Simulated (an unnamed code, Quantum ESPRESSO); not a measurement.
# Angle-resolved view of monolayer H-MoS2, part 6 of 6

How far below the vacuum do the levels of monolayer H-MoS2 lie, and where along the normal do they sit?

What experiments report for this system:
- Band energy, valence band maximum at K against Fermi level (zero bias): -1.84 eV (scanning tunnelling spectroscopy; monolayer grown on HOPG; 77 K; relative to Fermi level of graphite substrate; depends on doping and interface, not intrinsic to the monolayer). “Determination of band alignment in the single layer MoS2/WSe2 heterojunction”, 2014, arxiv:1406.5137.
- Work function, Fermi level below vacuum level: 5.2 eV (UPS; CVD monolayer; CVD sample; Fermi level depends on unintentional doping). “Oxidation kinetics and non-Marcusian charge transfer in dimensionally confined semiconductors”, 2023, pmc:10333350.
- Work function, monolayer MoS2: 4.45 eV (ultraviolet photoelectron spectroscopy; CVD-grown monolayer film; CVD-grown film on a substrate; unintentional doping may shift the work function). “Fabrication of Large-Area Molybdenum Disulfide Device Arrays Using Graphene/Ti Contacts”, 2021, pmc:8348625.

The unnamed code and Quantum ESPRESSO 7.5; DFT, LDA, plane-wave PAW, default files, scalar-relativistic (the session's first sound run).

So far. Step 4 (Bands by layer): The largest force component on a free atom is 0.104 eV/Å. The relaxation held a dispersion term that this run leaves out, so the two needn't agree; the term doesn't enter the levels.

## 9. Quantum ESPRESSO: bands

Level of this step: DFT, LDA, plane waves, ultrasoft GBRV pseudopotentials, scalar-relativistic (Quantum ESPRESSO).

The bands are solved at chosen points on the fixed potential, and their plane-wave coefficients give each state's share by layer.

bands.in

```
&control
  calculation = 'bands'
  prefix = 'pes'
  outdir = './tmp'
  pseudo_dir = './pp'
  verbosity = 'high'
/
&system
  ibrav = 0
  nat = 3
  ntyp = 2
  ecutwfc = 40.0
  ecutrho = 200.0
  occupations = 'smearing'
  nbnd = 21
  smearing = 'fd'
  degauss = 0.00147
/
&electrons
  conv_thr = 1.8e-08
  mixing_beta = 0.3
  electron_maxstep = 120
  mixing_mode = 'local-TF'
  diago_full_acc = .true.
/
ATOMIC_SPECIES
S 32.0600 s_lda_v1.4.uspp.F.UPF
Mo 95.9500 mo_lda_v1.uspp.F.UPF
CELL_PARAMETERS angstrom
 3.184126082 0.000000000 0.000000000
 -1.592063041 2.757534076 0.000000000
 0.000000000 0.000000000 18.102650013
ATOMIC_POSITIONS crystal
S 0.333333333 0.666666667 0.584272916
Mo -0.000000000 -0.000000000 0.500000000
S 0.333333333 0.666666667 0.415727084
K_POINTS crystal
48
 0.33333333 0.33333333 0.00000000 1
 0.31666667 0.31666667 0.00000000 1
 0.30000000 0.30000000 0.00000000 1
 0.28333333 0.28333333 0.00000000 1
 0.26666667 0.26666667 0.00000000 1
 0.25000000 0.25000000 0.00000000 1
 ! [... 40 more points ...]
 0.36666667 0.26666667 0.00000000 1
 0.35000000 0.30000000 0.00000000 1
```

Command:

```console
OMP_NUM_THREADS=1 mpirun -n 4 pw.x -nk 4 -in bands.in > bands.out
```

Numbers of over 12 decimals in the logs are rounded to 6 here.

What it wrote:

```text
[banner, memory and clock lines left out]
Program PWSCF v.7.5 starts

          URL

     Atomic positions and unit cell read from directory:
     ./tmp/pes.save/

     Message from routine setup:
     using ibrav=0 with symmetry is DISCOURAGED, use correct ibrav instead

     G-vector sticks info

     bravais-lattice index     =            0
     lattice parameter (alat)  =       6.0171  a.u.
     unit-cell volume          =    1072.6299 (a.u.)^3
     number of atoms/cell      =            3
     number of atomic types    =            2
     number of electrons       =        26.00
     number of Kohn-Sham states=           21
     kinetic-energy cutoff     =      40.0000  Ry
     charge density cutoff     =     200.0000  Ry
     Exchange-correlation= SLA  PZ   NOGX NOGC
                           (   1   1   0   0   0   0   0)

     celldm(1)=   6.017126  celldm(2)=   0.000000  celldm(3)=   0.000000
     celldm(4)=   0.000000  celldm(5)=   0.000000  celldm(6)=   0.000000

     crystal axes: (cart. coord. in units of alat)
               a(1) = (   1.000000   0.000000   0.000000 )
               a(2) = (  -0.500000   0.866025   0.000000 )
               a(3) = (   0.000000   0.000000   5.685281 )

     reciprocal axes: (cart. coord. in units 2 pi/alat)
               b(1) = (  1.000000  0.577350 -0.000000 )
               b(2) = (  0.000000  1.154701  0.000000 )
               b(3) = (  0.000000 -0.000000  0.175893 )

     PseudoPot. # 1 for S  read from file:
     ./pp/s_lda_v1.4.uspp.F.UPF
     Pseudo is Ultrasoft + core correction, Zval =  6.0
     Generated by new atomic code, or converted to UPF format
     Using radial grid of  907 points,  6 beta functions with:
                l(1) =   0
                l(2) =   0
                l(3) =   1
                l(4) =   1
                l(5) =   2
                l(6) =   2
     Q(r) pseudized with  8 coefficients,  rinner =    1.300   1.300   1.300
                                                       1.300   1.300

     PseudoPot. # 2 for Mo read from file:
     ./pp/mo_lda_v1.uspp.F.UPF
     Pseudo is Ultrasoft + core correction, Zval = 14.0
     Generated by new atomic code, or converted to UPF format
     Using radial grid of  889 points,  6 beta functions with:
                l(1) =   0
                l(2) =   0
                l(3) =   1
                l(4) =   1
                l(5) =   2
                l(6) =   2
     Q(r) pseudized with  6 coefficients,  rinner =    1.000   1.000   1.000
                                                       1.000   1.000

     atomic species   valence    mass     pseudopotential
     S                 6.00    32.06000     S ( 1.00)
     Mo               14.00    95.95000     Mo( 1.00)

     12 Sym. Ops. (no inversion) found

                                    s                        frac. trans.

      isym =  1     identity

 cryst.   s( 1) = (     1          0          0      )
                  (     0          1          0      )
                  (     0          0          1      )

 cart.    s( 1) = (  1.0000000  0.0000000  0.0000000 )
                  (  0.0000000  1.0000000  0.0000000 )
                  (  0.0000000  0.0000000  1.0000000 )

      isym =  2     180 deg rotation - cart. axis [0,1,0]

 cryst.   s( 2) = (    -1          0          0      )
                  (     1          1          0      )
                  (     0          0         -1      )

 cart.    s( 2) = ( -1.0000000  0.0000000  0.0000000 )
                  (  0.0000000  1.0000000  0.0000000 )
                  (  0.0000000  0.0000000 -1.0000000 )

      isym =  3     120 deg rotation - cryst. axis [0,0,1]

 cryst.   s( 3) = (     0          1          0      )
                  (    -1         -1          0      )
                  (     0          0          1      )

 cart.    s( 3) = ( -0.5000000 -0.8660254  0.0000000 )
                  (  0.8660254 -0.5000000  0.0000000 )
                  (  0.0000000  0.0000000  1.0000000 )

      isym =  4     120 deg rotation - cryst. axis [0,0,-1]

 cryst.   s( 4) = (    -1         -1          0      )
                  (     1          0          0      )
                  (     0          0          1      )

 cart.    s( 4) = ( -0.5000000  0.8660254  0.0000000 )
                  ( -0.8660254 -0.5000000  0.0000000 )
                  (  0.0000000  0.0000000  1.0000000 )

      isym =  5     180 deg rotation - cryst. axis [1,-1,0]

 cryst.   s( 5) = (     0         -1          0      )
[...]
cart.    s( 5) = (  0.5000000 -0.8660254  0.0000000 )
[...]
isym =  6     180 deg rotation - cryst. axis [2,1,0]

 cryst.   s( 6) = (     1          1          0      )
[...]
cart.    s( 6) = (  0.5000000  0.8660254  0.0000000 )
[...]
isym =  7     inv. 180 deg rotation - cart. axis [0,0,1]

 cryst.   s( 7) = (     1          0          0      )
[...]
cart.    s( 7) = (  1.0000000  0.0000000  0.0000000 )
[...]
isym =  8     inv. 180 deg rotation - cart. axis [1,0,0]

 cryst.   s( 8) = (    -1          0          0      )
[...]
cart.    s( 8) = ( -1.0000000  0.0000000  0.0000000 )
[...]
isym =  9     inv.  60 deg rotation - cryst. axis [0,0,1]

 cryst.   s( 9) = (    -1         -1          0      )
[...]
cart.    s( 9) = ( -0.5000000  0.8660254  0.0000000 )
[...]
isym = 10     inv.  60 deg rotation - cryst. axis [0,0,-1]

 cryst.   s(10) = (     0          1          0      )
[...]
cart.    s(10) = ( -0.5000000 -0.8660254  0.0000000 )
[...]
isym = 11     inv. 180 deg rotation - cryst. axis [0,1,0]

 cryst.   s(11) = (     1          1          0      )
                  (     0         -1          0      )
                  (     0          0          1      )

 cart.    s(11) = (  0.5000000  0.8660254  0.0000000 )
                  (  0.8660254 -0.5000000  0.0000000 )
                  (  0.0000000  0.0000000  1.0000000 )

      isym = 12     inv. 180 deg rotation - cryst. axis [1,1,0]

 cryst.   s(12) = (     0         -1          0      )
                  (    -1          0          0      )
                  (     0          0          1      )

 cart.    s(12) = (  0.5000000 -0.8660254  0.0000000 )
                  ( -0.8660254 -0.5000000  0.0000000 )
                  (  0.0000000  0.0000000  1.0000000 )

   Cartesian axes

     site n.     atom                  positions (alat units)
         1        S      tau(   1) = (  -0.0000000   0.5773503   3.3217554  )
[...]
k(   11) = (   0.1666667   0.2886751   0.0000000), wk =   0.0416667
        k(   12) = (   0.1500000   0.2598076   0.0000000), wk =   0.0416667
        k(   13) = (   0.1333333   0.2309401   0.0000000), wk =   0.0416667
        k(   14) = (   0.1166667   0.2020726   0.0000000), wk =   0.0416667
        k(   15) = (   0.1000000   0.1732051   0.0000000), wk =   0.0416667
        k(   16) = (   0.0833333   0.1443376   0.0000000), wk =   0.0416667
[...]
cryst. coord.
[...]
k(   41) = (   0.4666667   0.0666667   0.0000000), wk =   0.0416667
        k(   42) = (   0.4500000   0.1000000   0.0000000), wk =   0.0416667
        k(   43) = (   0.4333333   0.1333333   0.0000000), wk =   0.0416667
        k(   44) = (   0.4166667   0.1666667   0.0000000), wk =   0.0416667
        k(   45) = (   0.4000000   0.2000000   0.0000000), wk =   0.0416667
        k(   46) = (   0.3833333   0.2333333   0.0000000), wk =   0.0416667
        k(   47) = (   0.3666667   0.2666667   0.0000000), wk =   0.0416667
        k(   48) = (   0.3500000   0.3000000   0.0000000), wk =   0.0416667

     Dense  grid:    51339 G-vectors     FFT dimensions: (  27,  27, 160)

     Smooth grid:    36509 G-vectors     FFT dimensions: (  25,  25, 144)

     The potential is recalculated from file :
     ./tmp/pes.save/charge-density

     negative rho (up, down):  2.769E-03 0.000E+00
     Starting wfcs are   21 randomized atomic wfcs

     Band Structure Calculation
     Davidson diagonalization with overlap

     Computing kpt #:     1  of    12 on this pool

     Computing kpt #:     2  of    12 on this pool

     Computing kpt #:     3  of    12 on this pool

     Computing kpt #:     4  of    12 on this pool

     Computing kpt #:     5  of    12 on this pool

     Computing kpt #:     6  of    12 on this pool

     Computing kpt #:     7  of    12 on this pool

     Computing kpt #:     8  of    12 on this pool

     Computing kpt #:     9  of    12 on this pool

     Computing kpt #:    10  of    12 on this pool

     Computing kpt #:    11  of    12 on this pool
     c_bands:  1 eigenvalues not converged

     Computing kpt #:    12  of    12 on this pool

     ethr =  6.92E-11,  avg # of iterations = 64.5

     End of band structure calculation

          k = 0.3333 0.5774 0.0000 (  4602 PWs)   bands (ev):

   -61.3864 -35.7219 -35.6735 -35.5499 -12.7012 -12.5718  -6.2548  -5.3652
    -4.8696  -4.2949  -3.5634  -2.7385  -0.7925   0.8195   2.4624   2.9267
     4.2315   6.4220   6.8748   8.7427   9.7323

          k = 0.3167 0.5485 0.0000 (  4628 PWs)   bands (ev):

   -61.3866 -35.7274 -35.6659 -35.5503 -12.7115 -12.5768  -6.2352  -5.4566
    -4.7755  -4.2733  -3.5907  -2.7085  -0.8257   0.8628   2.4714   2.8852
     4.2131   6.3974   6.9544   8.7015   9.6472

          k = 0.3000 0.5196 0.0000 (  4640 PWs)   bands (ev):

   -61.3871 -35.7368 -35.6499 -35.5513 -12.7444 -12.5923  -6.1752  -5.6196
    -4.5978  -4.2151  -3.6630  -2.6251  -0.9186   0.9825   2.4892   2.7605
     4.1663   6.4035   7.1132   8.5778   9.4194

          k = 0.2833 0.4907 0.0000 (  4632 PWs)   bands (ev):

   -61.3880 -35.7439 -35.6312 -35.5533 -12.8024 -12.6185  -6.0743  -5.7676
    -4.4451  -4.1019  -3.7578  -2.5067  -1.0478   1.1472   2.5012   2.5670
     4.1053   6.4801   7.2964   8.3906   9.1131

          k = 0.2667 0.4619 0.0000 (  4610 PWs)   bands (ev):

   -61.3894 -35.7466 -35.6116 -35.5560 -12.8864 -12.6548  -5.9335  -5.8774
    -4.3648  -3.9167  -3.8552  -2.3703  -1.1871   1.3200   2.3322   2.4932
     4.0436   6.6142   7.4810   8.1642   8.7876

          k = 0.2500 0.4330 0.0000 (  4612 PWs)   bands (ev):

   -61.3912 -35.7442 -35.5920 -35.5597 -12.9953 -12.7001  -5.9434  -5.7552
    -4.3408  -3.9416  -3.6927  -2.2278  -1.3167   1.4661   2.0916   2.4554
     3.9890   6.7773   7.6222   7.9128   8.4950

          k = 0.2333 0.4041 0.0000 (  4604 PWs)   bands (ev):

   -61.3934 -35.7363 -35.5728 -35.5643 -13.1266 -12.7530  -5.9664  -5.5430
    -4.3552  -4.0082  -3.4606  -2.0872  -1.4245   1.5425   1.8967   2.3857
     3.9400   6.9214   7.6428   7.6458   8.2614

          k = 0.2167 0.3753 0.0000 (  4598 PWs)   bands (ev):

   -61.3960 -35.7230 -35.5696 -35.5543 -13.2763 -12.8118  -5.9517  -5.3022
    -4.4007  -4.0485  -3.2371  -1.9550  -1.5049   1.4909   1.8222   2.2898
     3.8866   6.9394   7.3593   7.6236   8.0382

          k = 0.2000 0.3464 0.0000 (  4580 PWs)   bands (ev):

[...]
3.8154   6.7645   7.0701   7.5918   7.9325

          k = 0.1833 0.3175 0.0000 (  4566 PWs)   bands (ev):

[...]
3.7154   6.4997   6.7831   7.3727   8.0908

          k = 0.1667 0.2887 0.0000 (  4580 PWs)   bands (ev):

[...]
3.5819   6.2183   6.5053   7.1147   8.2479

          k = 0.1500 0.2598 0.0000 (  4592 PWs)   bands (ev):

[...]
3.4163   5.9458   6.2423   6.8637   8.0811

          k = 0.1333 0.2309 0.0000 (  4574 PWs)   bands (ev):

[...]
3.2255   5.6923   5.9981   6.6284   7.8965

          k = 0.1167 0.2021 0.0000 (  4572 PWs)   bands (ev):

[...]
3.0193   5.4624   5.7762   6.4109   7.6399

          k = 0.1000 0.1732 0.0000 (  4566 PWs)   bands (ev):

[...]
2.8092   5.2581   5.5795   6.2106   7.1677

          k = 0.0833 0.1443 0.0000 (  4552 PWs)   bands (ev):

[...]
2.6068   5.0806   5.4099   6.0231   6.7269

[...]
k = 0.4667 0.3464 0.0000 (  4590 PWs)   bands (ev):

[...]
3.5711   5.4285   7.4396   7.7575   8.2813

          k = 0.4500 0.3753 0.0000 (  4612 PWs)   bands (ev):

[...]
3.4905   5.5261   7.7911   7.9906   8.3165

          k = 0.4333 0.4041 0.0000 (  4612 PWs)   bands (ev):

[...]
3.5910   5.6458   8.1944   8.2805   8.3870

          k = 0.4167 0.4330 0.0000 (  4606 PWs)   bands (ev):

[...]
3.7416   5.7805   8.3852   8.4179   8.6383

          k = 0.4000 0.4619 0.0000 (  4610 PWs)   bands (ev):

   -61.3882 -35.7706 -35.6014 -35.5536 -12.8077 -12.6305  -6.0150  -6.0011
    -4.6951  -3.8098  -3.4721  -2.5160  -1.0436   1.2307   2.4992   2.7329
     3.8973   5.9259   8.0187   8.4646   8.9302

          k = 0.3833 0.4907 0.0000 (  4626 PWs)   bands (ev):

   -61.3875 -35.7565 -35.6245 -35.5522 -12.7679 -12.6079  -6.1027  -5.8330
    -4.6768  -3.8172  -3.7305  -2.5786  -0.9704   1.0940   2.6058   2.6543
     4.0368   6.0784   7.6154   8.5481   9.2154

          k = 0.3667 0.5196 0.0000 (  4636 PWs)   bands (ev):

   -61.3869 -35.7417 -35.6467 -35.5510 -12.7339 -12.5891  -6.1836  -5.6405
    -4.6970  -4.0993  -3.6519  -2.6500  -0.8902   0.9615   2.5208   2.7913
     4.1445   6.2312   7.2561   8.6352   9.4653

          k = 0.3500 0.5485 0.0000 (  4634 PWs)   bands (ev):

   -61.3865 -35.7283 -35.6653 -35.5502 -12.7101 -12.5764  -6.2363  -5.4590
    -4.7894  -4.2575  -3.5889  -2.7121  -0.8215   0.8596   2.4754   2.8895
     4.2103   6.3646   6.9831   8.7099   9.6551

     XML data file, pseudopotentials, collected wavefunctions

```

A(k,E), total over k along the path and E. Zero: valence-band maximum.

Values in eV⁻¹, 12 rows by 16 columns, each cell a mean:
```
1.37 0.87 0.35 0.45 0.96 0.67 0.85 0.65 0.86 1.03 1.15 1.07 1.02 1.15 1.39 1.40
0.64 1.34 1.96 1.87 2.27 3.08 3.01 3.17 2.76 2.18 1.49 1.28 1.30 1.29 0.78 0.61
0.89 0.82 0.78 1.02 0.72 0.31 0.23 0.25 0.41 0.68 0.77 0.74 0.69 0.68 0.88 0.89
0.22 0.11 0.11 0.13 0.15 0.19 0.23 0.21 0.16 0.12 0.10 0.10 0.11 0.11 0.13 0.22
0.91 0.68 0.28 0.37 0.93 0.97 0.91 0.94 0.97 0.54 0.19 0.26 0.49 0.71 0.86 0.91
0.20 0.69 1.64 1.66 1.12 1.06 0.95 1.07 1.06 1.48 1.89 1.88 1.62 0.89 0.33 0.19
1.00 0.79 0.68 1.01 1.20 1.68 2.19 1.91 1.54 1.34 1.06 0.95 0.95 1.44 1.20 1.00
1.25 1.73 1.33 1.15 1.85 2.05 1.82 1.93 1.83 1.16 1.02 0.90 0.79 0.87 1.58 1.33
1.71 1.25 1.51 1.85 1.02 0.32 0.16 0.20 0.69 1.56 1.68 1.22 1.20 1.15 1.09 1.62
1.19 1.39 1.35 0.93 0.70 0.23 0.13 0.16 0.44 0.83 0.75 1.02 1.09 1.08 1.10 1.19
0.88 0.64 0.42 0.23 0.38 0.80 0.87 0.85 0.61 0.29 0.61 0.92 0.95 0.99 0.98 0.89
0.07 0.06 0.05 0.04 0.04 0.06 0.07 0.07 0.05 0.04 0.05 0.09 0.12 0.10 0.07 0.07
```
Columns: k along the path (Å⁻¹) from 0 to 3.11; rows upwards: E (eV) from -7.24 to 3.94.

Peaks of A(k,E) at the labelled points: for each region the eleven nearest the zero at most, each over 6 % of that point's highest, and the highest may be left out; weight and spread sum the levels within three half widths or 0.3 eV, so near peaks share levels. Peaks of the spectral function, the first 40 of 75 rows:

```csv
point,weight on,E (eV),A (1/eV),weight near the peak,rms spread of levels (eV)
K,total,-5.66,2.232,1,0
K,total,-4.78,2.42,1,0
K,total,-4.28,2.505,1,0
K,total,-3.7,2.422,1,0
K,total,-2.98,2.332,1,0
K,total,-2.14,2.245,1,0
K,total,-0.2,2.179,1,0
K,total,1.42,2.176,1,0
K,total,3.06,2.367,1,0
K,total,3.52,2.368,1,0
K,top,-5.66,0.531,0.235,0
K,top,-4.78,0.737,0.31,0
K,top,-4.28,0.69,0.272,0
K,top,-3.7,0.67,0.273,0
K,top,-2.98,0.87,0.383,0
K,top,-2.14,0.677,0.301,0
K,top,-0.2,0.248,0.111,0
K,top,1.42,0.119,0.05,0
K,top,3.06,0.663,0.298,0
K,top,3.5,0.347,0.43,0.214
K,middle,-5.66,0.249,0.111,0
K,middle,-4.76,0.171,0.057,0
K,middle,-4.28,0.377,0.151,0
K,middle,-3.7,0.631,0.283,0
K,middle,-2.98,0.082,0.018,0
K,middle,-2.14,0.267,0.117,0
K,middle,-0.2,1.267,0.59,0
K,middle,1.42,1.085,0.503,0
K,middle,3.06,0.532,0.194,0
K,middle,3.52,1.135,0.51,0
Γ,total,-5.84,2.141,1,0
Γ,total,-2.94,4.359,2,0
Γ,total,-1.78,6.459,3,0.004
Γ,total,0,2.209,1,0
Γ,total,2.66,4.921,4,0.18
Γ,total,3,4.926,4,0.18
Γ,top,-5.84,0.474,0.222,0
Γ,top,-2.94,0.532,0.238,0
Γ,top,-1.78,1.457,0.68,0.004
Γ,top,0,0.5,0.226,0
```

Levels are drawn here with a half width of 0.15 eV, so heights of A(k,E) don't compare between steps with other widths.

## 10. One cell, several programs

Each program ran the same cell and functional with its own potentials and basis. Levels are from each run's zero of energy.

```csv
quantity,unnamed code,QE
"ionisation potential, upper face (eV)",6.08,6.08
level at K (eV),-2.97,-2.98
level at K (eV),-2.15,-2.15
level at K (eV),-0.20,-0.20
level at K (eV),1.41,1.41
level at Γ (eV),-1.79,-1.79
level at Γ (eV),-1.78,-1.78
level at Γ (eV),0.00,0.00
level at Γ (eV),2.65,2.65
level at M (eV),-1.86,-1.86
level at M (eV),-1.19,-1.19
level at M (eV),-0.75,-0.75
level at M (eV),2.06,2.07
```

## 11. Summary of results

```json
{"ionisation potential": "6.08 eV", "electron affinity (Kohn–Sham)": "4.67 eV"}
```

The valence top of monolayer H-MoS2 lies 6.08 eV below the vacuum and the lowest empty level 4.67 eV. The gap on the path is indirect, from Γ to K. At 21.2 eV the valence spectrum has its highest listed peaks within 10.8 eV at 0.9 eV (Mo 4d), 1.9 eV (Mo 4d), 3.4 eV (Mo 4d), 4.0 eV (Mo 4d) and 5.4 eV (Mo 4d). At 1486.7 eV the valence spectrum has its highest listed peaks within 13 eV at 1.0 eV (Mo 4d), 3.4 eV (Mo 4d), 4.0 eV (mixed, Mo 4d leading), 5.4 eV (Mo 4d) and 12.4 eV (S 3s). The shell named is the one with most of the intensity, cross sections included, not always the one with most states there. In the main run, from 1486.7 eV towards hard X-rays the S 3s share grows by 36 points, as its cross section falls more slowly with photon energy than those of the shells it gains on. With PBEsol, the ionisation potential moves from 6.08 to 5.88 eV. The plane-wave programs agree on the ionisation potential, upper face to 0.01 eV. Over the 12 levels in this table, those of QE differ from the unnamed code's by 0.002 eV on average and 0.004 eV at most, matching each to the nearest level within 0.3 eV. No difference from the measured values is worked out, since they weren't matched one to one with these outputs. The in-plane lattice is the parent's, not this functional's own, and band edges are sensitive to such strain. The affinity uses the Kohn–Sham gap, which is too small, so the true affinity is lower and the true ionisation potential usually higher.

[Logs are printed without paths, hosts, clocks, repeated set-up lines and the standing remarks that a program may print on its own settings, such as how far it seeks lower states.]

[Hosts, paths, dates, database ids (printed as entryN), source tags and the programs' standing remarks are cut or masked in the printed files.]

[Maps of the electrostatic potential energy from the unnamed code leave out the sawtooth potential of an applied field or a dipole correction, so their vacuum need not be flat; work functions include it.]
